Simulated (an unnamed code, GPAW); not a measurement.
## Energy-loss spectra of NaTaS2 (model structure) at finite momentum

What would EELS show for NaTaS2 (model structure) at finite q? The structure is a model built here, which may or may not match a known phase. It was built so: All Li replaced by Na and V replaced by Ta in the P-3m1 structure of LiVS2. The cell is first relaxed with the unnamed code.

Program: GPAW 26.7.0. Level of theory: DFT, LDA, plane-wave PAW (GPAW data sets), scalar-relativistic, RPA, finite momentum transfer. Results are calculated unless marked as measured.

This is a report of a sequence of runs, with most program output left out.

## 1. The structure

Symmetry: P-3m1, No. 164, trigonal system. The conventional cell has a = 3.721 Å, b = 3.721 Å, c = 6.757 Å, α = 90.00°, β = 90.00°, γ = 120.00°. Ta has 6 S at 2.67 Å nearest. Nearest to S lie 3 Ta at 2.67 Å and 3 Na at 2.80 Å. Na has 6 S at 2.80 Å nearest. All Li replaced by Na and V replaced by Ta in the P-3m1 structure of LiVS2. Farther neighbours and most contacts between anions are not listed.

Coordinates:

```cif
data_structure
_symmetry_space_group_name_H-M 'P-3m1'
_symmetry_Int_Tables_number 164
_cell_length_a 3.7211
_cell_length_b 3.7211
_cell_length_c 6.7569
_cell_angle_alpha 90.000
_cell_angle_beta 90.000
_cell_angle_gamma 120.000
_cell_volume 81.02
loop_
_atom_site_label
_atom_site_type_symbol
_atom_site_symmetry_multiplicity
_atom_site_Wyckoff_symbol
_atom_site_fract_x
_atom_site_fract_y
_atom_site_fract_z
_atom_site_occupancy
Ta1 Ta 1 a 0.00000 0.00000 0.00000 1
S1 S 2 d 0.66667 0.33333 0.76500 1
Na1 Na 1 b 0.00000 0.00000 0.50000 1
```

## 2. Relaxation

The structure was built or cut out here, so it is relaxed before any spectrum is computed.

This step: DFT, LDA, plane-wave PAW, default files, scalar-relativistic, relaxation (unnamed code).

input.yaml reads:

```yaml
crystal:
  lattice:
    - [3.72108381, 0.0, 0.0]
    - [-1.8605419, 3.22255311, 0.0]
    - [0.0, 0.0, 6.75691049]
  atoms:
    - { symbol: Ta, position: [0.0, 0.0, 0.0] }
    - { symbol: S, position: [0.66666667, 0.33333333, 0.765] }
    - { symbol: S, position: [0.33333333, 0.66666667, 0.235] }
    - { symbol: Na, position: [0.0, 0.0, 0.5] }
kpoints:
  mp_grid: { grid: [7, 7, 4] }
scf:
  occupations: { method: fermi_dirac, width: 0.05 }
hamiltonian:
  xc: lda
output:
  forces: true
  stress: true
  write_density: true
  write_potential: true
  elf: true
  volumetric_format: npy
relax:
  f_tol: 0.02
  max_steps: 50
  cell: {}
```

On the command line:

```bash
$ dft run input.yaml --threads 1 --pin off --max-ram 4096MiB --backend cpu --events-out ev --progress --plain --runs-dir out
```

The job ended after 18 s (1 thread of Arm Neoverse V2, shared host; peak memory 0.36 GiB).

Step by step:

```csv
step,energy less that of the first step (eV),largest force component (eV/Å),pressure (GPa),volume (Å³)
1,0.0000,1.9860,-15.78,81.02
2,-0.8829,0.6793,-1.41,71.70
3,-1.1260,0.0565,0.97,67.61
4,-1.1340,0.0780,0.16,67.92
5,-1.1350,0.0230,0.09,68.28
6,-1.1350,0.0032,-0.04,68.31
7*,-1.1342,0.0031,-0.04,68.31
```

Relaxation steps marked * repeat the geometry before them on a plane-wave basis chosen anew for their cell, so energy and pressure can jump there.

The run keeps the 12 symmetry operations that it works with, so distortions that break them were not tested.

| conventional cell, symmetrised | before | after | change |
| --- | --- | --- | --- |
| a (Å) | 3.721 | 3.346 | -10.1 % |
| b (Å) | 3.721 | 3.346 | -10.1 % |
| c (Å) | 6.757 | 7.045 | +4.3 % |
| volume (Å³/atom) | 20.26 | 17.08 | -15.7 % |

The atoms that moved most (Å, as changes of fractional coordinates times the final cell):

```
atom     dx     dy      dz  length
  S2  0.000  0.000   0.109   0.109
  S3  0.000  0.000  -0.109   0.109
```

Final coordinates:

```
Ta S Na
1.0
     3.34611    0.00000    0.00000
    -1.67305    2.89781    0.00000
     0.00000    0.00000    7.04479
Ta S Na
1 2 1
Direct
  0.00000 0.00000 0.00000
  0.66667 0.33333 0.78043
  0.33333 0.66667 0.21957
  0.00000 0.00000 0.50000
```

The relaxation ends with a largest force component of 0.0031 eV/Å and a pressure of -0.04 GPa.

## 3. Ground state

The self-consistent density comes first; it also tells whether there is a gap, which decides the occupations and the need for a Drude term.

This step: DFT, LDA, plane-wave PAW (GPAW data sets), scalar-relativistic, ground state (GPAW 26.7.0).

gs.py reads:

```python
from ase import Atoms
from ase.dft.bandgap import bandgap
from gpaw import GPAW, PW, FermiDirac

atoms = Atoms(['Ta', 'S', 'S', 'Na'],
              cell=[[3.34610753, 0.00000000, 0.00000000],
                    [-1.67305376, 2.89781412, 0.00000000],
                    [0.00000000, 0.00000000, 7.04479322]],
              scaled_positions=[[1.00000000, 0.00000000, 0.00000000],
                                [0.66666667, 0.33333333, 0.78043282],
                                [0.33333333, 0.66666667, 0.21956718],
                                [0.00000000, 0.00000000, 0.50000000]],
              pbc=[True, True, True])
atoms.calc = GPAW(mode=PW(450), xc='LDA', kpts={'size': (8, 8, 3), 'gamma': True},
                  occupations=FermiDirac(0.05), maxiter=150, txt='gs.txt')
print('energy (eV)', atoms.get_potential_energy())
print('Fermi level (eV)', atoms.calc.get_fermi_level())
print('valence electrons', atoms.calc.get_number_of_electrons())
print('gap (eV)', bandgap(atoms.calc, output=None)[0])
print('direct gap (eV)', bandgap(atoms.calc, direct=True, output=None)[0])
atoms.calc.write('gs.gpw')
```

On the command line:

```bash
$ OMP_NUM_THREADS=1 python gs.py
```

This step gave:

| Property | Result |
| --- | --- |
| energy | -26.32 eV |
| Fermi energy | 8.176 eV |
| electrons | 32 |

There are states at the Fermi level within the smearing, so the occupations stay smeared.

## 4. Bands for the response

The response needs many more empty bands than the density does.

This step: DFT, LDA, plane-wave PAW (GPAW data sets), scalar-relativistic, bands at fixed density (GPAW 26.7.0).

nscf.py reads:

```python
from ase.dft.bandgap import bandgap
from gpaw import GPAW, FermiDirac

calc = GPAW('gs.gpw').fixed_density(kpts={'size': (12, 12, 6), 'gamma': True}, nbands=56, convergence={'bands': 50},
                                    occupations=FermiDirac(0.05), txt='nscf.txt')
print('gap (eV)', bandgap(calc, output=None)[0])
print('direct gap (eV)', bandgap(calc, direct=True, output=None)[0])
print('top band over the Fermi level (eV)', min(calc.get_eigenvalues(kpt=k)[49] for k in range(len(calc.get_ibz_k_points()))) - calc.get_fermi_level())
calc.write('full.gpw', mode='all')
```

On the command line:

```bash
$ OMP_NUM_THREADS=1 python nscf.py
```

## 5. Loss at finite momentum

The inverse dielectric function at finite momentum is what electrons and inelastic X-rays measure.

This step: DFT, LDA, plane-wave PAW (GPAW data sets), scalar-relativistic, RPA, finite momentum transfer (GPAW 26.7.0).

eels.py reads:

```python
import numpy as np
from gpaw.response.df import DielectricFunction

df = DielectricFunction('full.gpw', frequencies={'type': 'nonlinear', 'domega0': 0.03, 'omega2': 8},
                        ecut=30,
                        eta=0.15,
                        nbands=50,
                        txt='df.txt')
for i, q_c in enumerate([[0.0000000000, 0.0833333333, 0.0000000000], [0.0000000000, 0.2500000000, 0.0000000000], [0.0000000000, 0.5000000000, 0.0000000000]]):
    df.get_eels_spectrum(xc='RPA', q_c=np.array(q_c), filename=f'eels_{i}.csv')
```

On the command line:

```bash
$ OMP_NUM_THREADS=1 python eels.py
```

Numbers from this step:

- centre of weight of the strongest loss peak in the window: 20.96 eV

The momentum lies along (0.00, 1.00, 0.00); shown as far as the bands summed reach, 26 eV; sum at mesh points, not converged in k. Table of loss function −Im 1/ε(q,E) by energy loss; read off at these points:

```
energy loss (eV)  q = 0.18 Å⁻¹  q = 0.54 Å⁻¹  q = 1.08 Å⁻¹
            0.00             0             0             0
            0.50       0.00824       0.00983       0.00756
            1.00        0.0145        0.0231        0.0146
            1.50        0.0387        0.0356        0.0261
            2.00         0.106        0.0396        0.0264
            2.50         0.214        0.0582        0.0295
            3.00         0.255         0.128        0.0380
            3.50         0.171         0.179        0.0491
            4.00         0.116         0.176        0.0550
            4.50        0.0950         0.152        0.0758
            5.00        0.0946         0.118        0.0937
            5.50        0.0947         0.111         0.124
            6.00         0.103        0.0993         0.148
            6.50         0.123         0.120         0.145
            7.00         0.137         0.139         0.150
            7.50         0.157         0.159         0.161
            8.00         0.189         0.156         0.167
            8.50         0.199         0.181         0.178
            9.00         0.216         0.205         0.196
            9.50         0.244         0.238         0.224
           10.00         0.263         0.257         0.248
           10.50         0.279         0.307         0.249
           11.00         0.349         0.336         0.261
           11.50         0.383         0.370         0.274
           12.00         0.429         0.399         0.287
           12.50         0.468         0.387         0.304
           13.00         0.509         0.428         0.306
           13.50         0.583         0.476         0.326
           14.00         0.647         0.490         0.354
           14.50         0.659         0.524         0.369
           15.00         0.679         0.562         0.394
           15.50         0.755         0.611         0.418
           16.00         0.762         0.643         0.424
           16.50         0.858         0.716         0.449
           17.00         0.987         0.837         0.484
           17.50          1.21         0.936         0.527
           18.00          1.37          1.11         0.589
           18.50          1.50          1.21         0.633
           19.00          1.84          1.32         0.665
           19.50          2.13          1.50         0.704
           20.00          2.32          1.76         0.813
           20.50          2.39          1.81         0.895
           20.57          2.40          1.82         0.898
           21.00          2.31          1.87         0.986
           21.50          2.23          1.92          1.09
           21.75          2.25          1.96          1.11
           22.00          2.19          1.95          1.19
           22.50          1.90          1.90          1.27
           23.00          1.76          1.85          1.35
           23.50          1.55          1.75          1.39
           24.00          1.41          1.55          1.49
           24.50          1.22          1.42          1.58
           25.00          1.04          1.34          1.45
           25.50         0.882          1.20          1.37
```

The loss function −Im 1/ε(q,E) (q = 0.18 Å⁻¹) has its highest peak at 20.6 eV.

## 6. Summary of results

* centre of weight of the strongest loss peak in the window (loss at finite momentum, q = 0.18 per Å): 21.0 eV

**Reading.** At q = 0.18 Å⁻¹ the loss function has distinct maxima near 2.9 eV and 20.6 eV. Heights and fine structure depend on the k-mesh and the broadening typed. Spin-orbit coupling is left out although heavy atoms are present. The window ends at 26 eV, and stronger loss can lie above it. 

[Machine, clock and banner lines and Python warnings are left out of the logs.]

[Logs are printed without paths, hosts, clocks, repeated set-up lines and the standing remarks that a program may print on its own settings, such as how far it seeks lower states.]

[Hosts, paths, dates, database ids (printed as entryN), source tags and the programs' standing remarks are cut or masked in the printed files.]
